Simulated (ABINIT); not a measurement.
Related calculations, starting from BN (P6_3/mmc).

```xyz
4
Lattice="2.5040 0.0000 0.0000 -1.2520 2.1685 0.0000 0.0000 0.0000 6.6612" Properties=species:S:1:pos:R:3 pbc="T T T"
B     0.0000    1.4457    1.6653
B     1.2520    0.7228    4.9959
N     0.0000    1.4457    4.9959
N     1.2520    0.7228    1.6653
```

The cell and positions come from the Crystallography Open Database and are kept as given unless a step says otherwise.

G0W0 on LDA (6×6×2 mesh, Godby-Needs plasmon pole), bands and screening cutoff raised together. Program: ABINIT 10.8.3.

```
                             run  1000 / bands  G0W0 gap (eV)
640 bands, screening to 466.9 eV         1.562          5.875
434 bands, screening to 359.2 eV         2.304          5.845
190 bands, screening to 203.5 eV         5.263          5.735
122 bands, screening to 149.7 eV         8.197          5.676
```

Question: Fit the values against 1000 / bands by a straight line and predict the withheld run, 285 bands, screening to 269.4 eV (1000 / bands = 3.509). How good is the prediction?

Least squares: the means are x = 4.332 and y = 5.783 eV; Σ(x − x̄)(y − ȳ) = -0.8387 and Σ(x − x̄)² = 27.59, so the slope is -0.03041.

G0W0: 5.914 −0.0304 x eV, with an r.m.s. residual of 0.012 eV. It predicts 5.808 eV; the run gave 5.800 eV, a miss of −0.008 eV, 4 % of the range of the series. The prediction is good.

With all rows in place the slope between neighbours lies between -0.04045 and -0.02011, so the series is no line and its intercept is not to be trusted; the two rows nearest to it give 5.938 eV.

Limits: not at the basis limit; coarse k mesh.

Measured cost of this study's runs, whether or not they are used above (ABINIT, LDA, BN, 4 atoms, cutoff 36 Ha), all on 4 MPI ranks of Arm Neoverse V1, shared host:

| run | k-mesh | bands | screening cutoff | frequencies | wall time |
| --- | --- | --- | --- | --- | --- |
| SCF | 9×9×4 | – | – | – | 12 s |
| states at fixed density | 6×6×2 | 934 | – | – | 64 s |
| screening | 6×6×2 | 122 | 5.5 Ha | plasmon pole | 30 s |
| G0W0 self-energy | 6×6×2 | 122 | 5.5 Ha | plasmon pole | 18 s |
| screening | 6×6×2 | 190 | 7.5 Ha | plasmon pole | 63 s |
| G0W0 self-energy | 6×6×2 | 190 | 7.5 Ha | plasmon pole | 53 s |
| screening | 6×6×2 | 285 | 9.9 Ha | plasmon pole | 2.9 min |
| G0W0 self-energy | 6×6×2 | 285 | 9.9 Ha | plasmon pole | 3.3 min |
| screening | 6×6×2 | 434 | 13.2 Ha | plasmon pole | 7.2 min |
| G0W0 self-energy | 6×6×2 | 434 | 13.2 Ha | plasmon pole | 11 min |
| screening | 6×6×2 | 640 | 17.2 Ha | plasmon pole | 23 min |
| G0W0 self-energy | 6×6×2 | 640 | 17.2 Ha | plasmon pole | 37 min |

Each time is that of one step. Some steps read the files of earlier runs, which need not all be listed here.

[Paths, hosts, dates, memory and timing lines, banners, echoed tables and standing remarks are left out of the program output.]

[Logs are printed without paths, hosts, clocks, repeated set-up lines and the standing remarks that a program may print on its own settings, such as how far it seeks lower states.]

[Runs of the session that timed out or met a known fault of the program may be left out.]

[Hosts, paths, dates, database ids (printed as entryN), source tags and the programs' standing remarks are cut or masked in the printed files.]

[G0W0 gaps are taken among the corrected bands and points alone; a level outside them can change the order at an edge.]

[Where the unnamed code stands beside ABINIT at settings called matched, ABINIT's density can come from a denser mesh and the files from another edition; pairs whose starting gaps differed by over 0.03 eV were left out, so agreement reads better than it is.]
